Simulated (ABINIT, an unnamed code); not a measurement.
# GaP (F-43m): elastic constants by linear response

Aim: elastic and dielectric response of GaP (F-43m).

Program: ABINIT 10.8.3. Level of theory: DFT LDA, scalar-relativistic, plane waves, PseudoDojo norm-conserving pseudopotentials. Results are calculated unless marked as measured.

**What experiment says.**

For GaP, zinc blende (literature value (Refs. 34, 36)), “Temperature dependence of the optical phonon reflection band in GaP” (2021, arxiv:2105.06662) quotes earlier work: static dielectric constant (static dielectric constant (paper prints symbol eps_inf but compares …) 11.147 [Literature value printed with the symbol eps_inf, but compared with the static constant …]; Raman mode (TO at Gamma) 367.3 cm⁻¹ at 300 K; infrared mode (TO at Gamma) 366.3 ± 0.3 cm⁻¹ at 300 K.

Report form: the programs' logs are mostly left out.

**1. Set-up**

Symmetry: F-43m, No. 216, cubic system. Conventional cell: a = 5.450 Å, b = 5.450 Å, c = 5.450 Å, α = 90.00°, β = 90.00°, γ = 90.00°. Nearest to Ga lie 4 P at 2.36 Å. Nearest to P lie 4 Ga at 2.36 Å. Farther neighbours are not listed.

**2. A probe with smearing**

A first run with smearing and empty bands tells whether the crystal has a gap, which decides between fixed occupations and smearing later on.

Input file probe.abi:

```
# ground state
tolvrs 1.0d-08
prtden 1
prtwf 1

# basis, mesh and filling
ecut 44.0
ecutsm 3.0
ngkpt 6 6 6
nshiftk 1
shiftk 0.0 0.0 0.0
istwfk *1
occopt 7
tsmear 0.005
nband 15
nstep 100
diemac 9.0
prtebands 0
prtgsr 0
useylm 1

# cell and atoms
acell 7.283166076 7.283166076 7.283166076
rprim 
    -0.7071067812 0.0 0.7071067812
    0.0 0.7071067812 0.7071067812
    -0.7071067812 0.7071067812 0.0
ntypat 2
znucl 31 15
natom 2
typat 1 2
xred 
    0.0 0.0 0.0
    0.25 0.25 0.25
pp_dirpath "./pseudo"
pseudos "Ga.upf, P.upf"
```

On the command line:

```sh
$ OMP_NUM_THREADS=1 mpirun -n 4 abinit probe.abi > probe.log
```

Hardware: 4 MPI ranks of Arm Neoverse V1, shared host.

This step gave:

```yaml
volume_per_atom: 20.24 Å³
pressure: -2.885 GPa
gap_on_the_k_mesh: 1.498 eV
```

A gap of 1.5 eV opens on this mesh, so the crystal is taken as an insulator.

**3. Relaxation**

The harmonic expansion needs vanishing forces, and a free crystal bears no stress, so cell and atoms are brought to rest. Stress is more sensitive to the basis than forces are: the last 3 Ha under the cutoff are smoothed with ecutsm.

Input file relax.abi:

```
# relaxation
ionmov 2
optcell 2
dilatmx 1.08
ntime 40
tolmxf 1.0d-05
tolvrs 1.0d-14
prtwf 0
prtden 0
chksymtnons 0

# basis, mesh and filling
ecut 44.0
ecutsm 3.0
ngkpt 8 8 8
nshiftk 1
shiftk 0.0 0.0 0.0
istwfk *1
occopt 1
nband 9
nstep 100
diemac 9.0
prtebands 0
prtgsr 0
useylm 1

# cell and atoms
acell 7.283166076 7.283166076 7.283166076
rprim 
    -0.7071067812 0.0 0.7071067812
    0.0 0.7071067812 0.7071067812
    -0.7071067812 0.7071067812 0.0
ntypat 2
znucl 31 15
natom 2
typat 1 2
xred 
    0.0 0.0 0.0
    0.25 0.25 0.25
pp_dirpath "./pseudo"
pseudos "Ga.upf, P.upf"
```

On the command line:

```sh
$ OMP_NUM_THREADS=1 mpirun -n 4 abinit relax.abi > relax.log
```

Step by step:

| step | energy less that of the first step (eV) | largest force (eV/Å) | volume (Å³) |
| --- | --- | --- | --- |
| 1 | 0.0000 | 0.0000 | 40.48 |
| 2 | -0.0057 | 0.0000 | 40.12 |
| 3 | -0.0129 | 0.0000 | 39.04 |
| 4 | -0.0129 | 0.0000 | 39.10 |
| 5 | -0.0129 | 0.0000 | 39.10 |

| conventional cell, symmetrised | before | after | change |
| --- | --- | --- | --- |
| a (Å) | 5.450 | 5.388 | -1.2 % |
| b (Å) | 5.450 | 5.388 | -1.2 % |
| c (Å) | 5.450 | 5.388 | -1.2 % |
| volume (Å³/atom) | 20.24 | 19.55 | -3.4 % |

Final coordinates:

```xyz
2
Lattice="-2.6938 0.0000 2.6938 0.0000 2.6938 2.6938 -2.6938 2.6938 0.0000" Properties=species:S:1:pos:R:3 pbc="T T T"
Ga    0.0000    0.0000    0.0000
P    -1.3469    1.3469    1.3469
```

This step gave:

- volume per atom: 19.55 Å³
- pressure: -8.33e-6 GPa

The volume changes by -3.4 % in this run and stands -3.4 % from the first cell.

**4. Self-consistent run for the response**

First-order wavefunctions inherit every error of the ground state, hence the very tight tolvrs. The mesh is shifted off Γ, since shifted meshes converge sums over the zone faster. ecutsm smooths the kinetic energy at the cutoff, which the strain response needs since the basis changes with the cell.

Input file gs.abi:

```
# ground state
tolvrs 1.0d-16
prtden 1
prtwf 1

# basis, mesh and filling
ecut 44.0
ecutsm 3.0
ngkpt 6 6 6
nshiftk 4
shiftk 
    0.5 0.5 0.5
    0.5 0.0 0.0
    0.0 0.5 0.0
    0.0 0.0 0.5
istwfk *1
occopt 1
nband 9
nstep 100
diemac 9.0
prtebands 0
prtgsr 0
useylm 1

# cell and atoms
acell 7.199113972 7.199113972 7.199113972
rprim 
    -0.7071067812 0.0 0.7071067812
    0.0 0.7071067812 0.7071067812
    -0.7071067812 0.7071067812 0.0
ntypat 2
znucl 31 15
natom 2
typat 1 2
xred 
    0.0 0.0 0.0
    0.25 0.25 0.25
pp_dirpath "./pseudo"
pseudos "Ga.upf, P.upf"
```

On the command line:

```sh
$ OMP_NUM_THREADS=1 mpirun -n 4 abinit gs.abi > gs.log
```

This step gave:

- pressure: 0.004352 GPa

The cell stands at 0.0044 GPa, close enough for phonons.

**5. The gap at rest**

Empty bands on the ground state's density check that the gap assumed so far is there in this cell.

Input file gap.abi:

```
# empty bands on the ground state's density
iscf -2
getden_filepath "gso_DEN"
tolwfr 1.0d-12
nbdbuf 2
prtwf 0

# basis, mesh and filling
ecut 44.0
ecutsm 3.0
ngkpt 12 12 12
nshiftk 1
shiftk 0.0 0.0 0.0
istwfk *1
occopt 1
nband 13
nstep 100
diemac 9.0
prtebands 0
prtgsr 0
useylm 1

# cell and atoms
acell 7.199113972 7.199113972 7.199113972
rprim 
    -0.7071067812 0.0 0.7071067812
    0.0 0.7071067812 0.7071067812
    -0.7071067812 0.7071067812 0.0
ntypat 2
znucl 31 15
natom 2
typat 1 2
xred 
    0.0 0.0 0.0
    0.25 0.25 0.25
pp_dirpath "./pseudo"
pseudos "Ga.upf, P.upf"
```

On the command line:

```sh
$ OMP_NUM_THREADS=1 mpirun -n 4 abinit gap.abi > gap.log
```

Read from the output:

```
gap on the k-mesh : 1.393 eV
```

In this cell the gap on the mesh is 1.4 eV, indirect (smallest direct 1.9 eV), so fixed occupations hold.

**6. Linear response at Γ**

The derivative of the wavefunctions by k comes first, since the response to a field is built on it; then the field and the displacements that symmetry doesn't supply are solved at q = 0. Strain perturbations add the elastic and piezoelectric tensors.

It reads the wavefunctions written in step 4.

Input file dfpt_gamma.abi:

```
ndtset 2

# common to the responses
getwfk_filepath "gso_WFK"
kptopt 2
nqpt 1
qpt 0.0 0.0 0.0
asr 0
chneut 0

# d/dk
rfelfd1 2
rfdir1 1 1 1
iscf1 -3
tolwfr1 1.0d-20

# displacements, field, strain
rfphon2 1
rfatpol2 1 2
rfdir2 1 1 1
rfelfd2 3
getddk2 1
rfstrs2 3
tolvrs2 1.0d-10
prtwf2 0

# basis, mesh and filling
ecut 44.0
ecutsm 3.0
ngkpt 6 6 6
nshiftk 4
shiftk 
    0.5 0.5 0.5
    0.5 0.0 0.0
    0.0 0.5 0.0
    0.0 0.0 0.5
istwfk *1
occopt 1
nband 9
nstep 100
diemac 9.0
prtebands 0
prtgsr 0
useylm 1

# cell and atoms
acell 7.199113972 7.199113972 7.199113972
rprim 
    -0.7071067812 0.0 0.7071067812
    0.0 0.7071067812 0.7071067812
    -0.7071067812 0.7071067812 0.0
ntypat 2
znucl 31 15
natom 2
typat 1 2
xred 
    0.0 0.0 0.0
    0.25 0.25 0.25
pp_dirpath "./pseudo"
pseudos "Ga.upf, P.upf"
```

On the command line:

```sh
$ OMP_NUM_THREADS=1 mpirun -n 4 abinit dfpt_gamma.abi > dfpt_gamma.log
```

Numbers from this step:

* miss of the charge sum rule: 0.008625 e
* largest acoustic frequency at the zone centre before the sum rule: 0.84 cm⁻¹
* highest optical zone-centre mode (no LO-TO term): 365.1 cm⁻¹
* lowest optical zone-centre mode: 365.1 cm⁻¹
* mean high-frequency dielectric constant: 10.76
* largest Born charge in size (third of the trace): 2.055 e

Born charge (rows field, columns displacement), before the sum rule (e), principal values of the symmetric part by kind of site:

| atom | atoms with these values | low | middle | high | mean |
| --- | --- | --- | --- | --- | --- |
| Ga1 | 1 | 2.05 | 2.05 | 2.05 | 2.05 |
| P2 | 1 | -2.06 | -2.06 | -2.06 | -2.06 |

In full for Ga1:

```
2.05 0.00 0.00
0.00 2.05 0.00
0.00 0.00 2.05
```

High-frequency dielectric tensor:

```
10.76  0.00  0.00
 0.00 10.76  0.00
 0.00  0.00 10.76
```

The acoustic modes at Γ come out as far as 0.8 cm⁻¹ from zero, where they should vanish, a small numerical error; the Born charges miss their sum rule by 0.0086 e, which is good.

**7. Zone-centre analysis**

anaddb reads the merged derivatives, imposes the acoustic sum rule and charge neutrality, and adds the LO-TO term along chosen directions. Relaxed-ion constants follow from the clamped ones, the internal strain and the force constants.

Input file anaddb.abi:

```
ddb_filepath "gamma_DDB"
output_file "anaddb.abo"
outdata_prefix "anaddb"
asr 1
chneut 1
enunit 2
eivec 1
nph1l 1
qph1l 0.0 0.0 0.0 1.0
dieflag 3
nph2l 3
qph2l 
    1.0 0.0 0.0 0.0
    0.0 0.0 1.0 0.0
    1.0 1.0 1.0 0.0
elaflag 3
instrflag 1
piezoflag 3
```

Input file mrgddb.in:

```
gamma_DDB
merged
2
dfpt_gammao_DS2_DDB
gso_DDB
```

On the command line:

```sh
$ mrgddb < mrgddb.in > mrgddb.log
$ OMP_NUM_THREADS=1 anaddb anaddb.abi > anaddb.log
```

Numbers from this step:

```
mean static dielectric constant      : 12.61
highest mode moved by the LO-TO term : 395.3 cm⁻¹
```

No LO-TO term; unit eigenvectors of the mass-weighted matrix, from anaddb's displacements. Modes at Γ, with each element's share of the kinetic energy:

| mode | frequency (cm⁻¹) | symmetry | Ga % | P % |
| --- | --- | --- | --- | --- |
| 1 | 0.0 | acoustic | 69 | 31 |
| 2 | 0.0 | acoustic | 69 | 31 |
| 3 | 0.0 | acoustic | 69 | 31 |
| 4 | 365.1 | T2 | 31 | 69 |
| 5 | 365.1 | T2 | 31 | 69 |
| 6 | 365.1 | T2 | 31 | 69 |

Displacements in mode 5 (365.1 cm⁻¹), the largest set to 1:
```
Ga1  0.00 -0.44  0.00
P2   0.00  1.00  0.00
```

Trace of the oscillator strength, degenerate modes summed. Lines of the infrared spectrum (strongest = 100):

| position (cm⁻¹) | lines merged | IR intensity, relative |
| --- | --- | --- |
| 365 | 3 | 100 |

Static dielectric tensor (ions relaxed, fixed cell):

```
12.61  0.00  0.00
 0.00 12.61  0.00
 0.00  0.00 12.61
```

C, clamped ions (GPa):

```
142.4  63.7  63.7   0.0   0.0   0.0
 63.7 142.4  63.7   0.0   0.0   0.0
 63.7  63.7 142.4   0.0   0.0   0.0
  0.0   0.0   0.0  96.3   0.0   0.0
  0.0   0.0   0.0   0.0  96.3   0.0
  0.0   0.0   0.0   0.0   0.0  96.3
```

C, relaxed ions (GPa):

```
142.4  63.7  63.7   0.0   0.0   0.0
 63.7 142.4  63.7   0.0   0.0   0.0
 63.7  63.7 142.4   0.0   0.0   0.0
  0.0   0.0   0.0  70.8   0.0   0.0
  0.0   0.0   0.0   0.0  70.8   0.0
  0.0   0.0   0.0   0.0   0.0  70.8
```

Piezoelectric e, clamped ions (C/m²). Tensor:

| field along | xx | yy | zz | yz | xz | xy |
| --- | --- | --- | --- | --- | --- | --- |
| x | 0 | 0 | 0 | 0.7731 | 0 | 0 |
| y | 0 | 0 | 0 | 0 | 0.7731 | 0 |
| z | 0 | 0 | 0 | 0 | 0 | 0.7731 |

Piezoelectric e, relaxed ions (C/m²). Tensor:

| field along | xx | yy | zz | yz | xz | xy |
| --- | --- | --- | --- | --- | --- | --- |
| x | 0 | 0 | 0 | 0.1268 | 0 | 0 |
| y | 0 | 0 | 0 | 0 | 0.1268 | 0 |
| z | 0 | 0 | 0 | 0 | 0 | 0.1268 |

The rule moves no optical mode by more than 0.1 cm⁻¹.

**8. Sum rules set otherwise (asr 0)**

Without the rule the raw error of the acoustic modes shows.

Edit anaddb.abi of step 7 so:

```diff
@@ -3,4 +3,4 @@
 outdata_prefix "anaddb"
-asr 1
-chneut 1
+asr 0
+chneut 0
 enunit 2
```

mrgddb.in is that of step 7.

Read from the output:

* mean static dielectric constant: 12.62

Zone-centre frequencies as printed; negative means imaginary. Modes:

| mode | frequency (cm⁻¹) |
| --- | --- |
| 1 | 0.84 |
| 2 | 0.84 |
| 3 | 0.84 |
| 4 | 365.1 |
| 5 | 365.1 |
| 6 | 365.1 |

**9. Finite strains in the unnamed code**

Finite strains of the cell give the same constants by another road.

This step: DFT LDA, scalar-relativistic, plane waves, PseudoDojo norm-conserving pseudopotentials (unnamed code).

Input file input.yaml:

```yaml
crystal:
  lattice:
    - [-2.6937989807, 0.0, 2.6937989807]
    - [0.0, 2.6937989807, 2.6937989807]
    - [-2.6937989807, 2.6937989807, 0.0]
  atoms:
    - { symbol: Ga, position: [0.0, 0.0, 0.0] }
    - { symbol: P, position: [0.25, 0.25, 0.25] }
kpoints:
  mp_grid: { grid: [12, 12, 12] }
hamiltonian:
  xc: lda
  pseudopotentials: { kind: nc, accuracy: standard }
scf:
  occupations: { method: fixed }
output:
  forces: true
  stress: true
  eigenvalues: true
basis:
  ecutwfc: 1197.301
elastic:
  mode: relaxed_ion
```

On the command line:

```sh
$ dft run input.yaml --threads 4 --pin off --max-ram 16384MiB --backend cpu --events-out ev --progress --plain --runs-dir out
```

The job ended after 2.5 min (4 threads; peak memory 0.92 GiB).

Numbers from this step:

```
pressure : 0.003793 GPa
```

The Voigt bulk modulus by finite strains is 89.96 GPa.

**10. The two compared**

The two runs side by side. Further quantities:

| quantity | ABINIT | unnamed code |
| --- | --- | --- |
| C11 (GPa) | 142.4 | 142.4 |
| C12 (GPa) | 63.71 | 63.72 |
| C13 (GPa) | 63.71 | 63.72 |
| C22 (GPa) | 142.4 | 142.4 |
| C23 (GPa) | 63.71 | 63.72 |
| C33 (GPa) | 142.4 | 142.4 |
| C44 (GPa) | 70.83 | 70.83 |
| C55 (GPa) | 70.83 | 70.83 |
| C66 (GPa) | 70.83 | 70.83 |

**11. What came out**

```
space group after relaxation                                           : F-43m
volume per atom                                                        : 19.5 Å³
highest optical zone-centre mode (no LO-TO term)                       : 365.1 cm⁻¹
highest mode moved by the LO-TO term                                   : 395.3 cm⁻¹
mean high-frequency dielectric constant                                : 10.8
largest Born charge in size (third of the trace)                       : 2.06 e
mean static dielectric constant                                        : 12.6
C11, C33, C44, C12 (relaxed ions)                                      : 142.4, 142.4, 70.83, 63.71 GPa
imaginary optical modes at the zone centre (no q mesh in this session) : none
```

In words: GaP (F-43m) has a bulk modulus of 89.95 GPa (Voigt mean, relaxed ions). Its largest piezoelectric constant is 0.13 C/m² in size. At the LDA level the optical modes of GaP (F-43m) at the zone centre (no LO-TO term) lie at 365 cm⁻¹. Along the directions run, the highest mode that the macroscopic field moves lies at 395 cm⁻¹. Lattice motion raises the mean dielectric constant from 10.76 to 12.61. Letting the ions relax under strain lowers the stiffness by up to 25 GPa. Strain response and finite strains agree within 0.0 % of the largest constant. The Born charge of Ga is 2.046 e against a formal charge of +3: moving the atom carries less polarisation than a rigid ion would, as is usual in tetrahedral, largely covalent crystals. The Lyddane-Sachs-Teller relation holds: (ωLO/ωTO)² is 1.17 and ε₀/ε∞ is 1.17. These are harmonic frequencies at zero temperature: anharmonic shifts and linewidths and thermal expansion are left out.

Comparison with the measured values:

| quantity | measured | LDA PseudoDojo norm-conserving, ABINIT |
| --- | --- | --- |
| static dielectric constant (mean of the tensor) | 11.147 | 12.61 (+13.2 %) |
| Raman mode, TO at Gamma (cm⁻¹) | 367.3 | 365 (-0.6 %) |
| infrared mode, TO at Gamma (cm⁻¹) | 366.3 | 365 (-0.3 %) |

Measured values from arxiv:2105.06662 (2021).

Verdict: The static dielectric constant is off by +13.2 %: fair agreement. The Raman mode is off by -0.6 %: good agreement. The infrared mode is off by -0.3 %: good agreement. The grades are ours: good and fair within 10 and 25 % for the static dielectric constant, 3 and 7 % for the Raman mode and 3 and 7 % for the infrared mode. Zero-point motion and thermal expansion (measured at up to 300 K) are not in the computed static dielectric constant, Raman mode and infrared mode.

[Host names and launcher messages were left out of these logs when they were recorded.]

[Logs are printed without paths, hosts, clocks, repeated set-up lines and the standing remarks that a program may print on its own settings, such as how far it seeks lower states.]

[Hosts, paths, dates, database ids (printed as entryN), source tags and the programs' standing remarks are cut or masked in the printed files.]
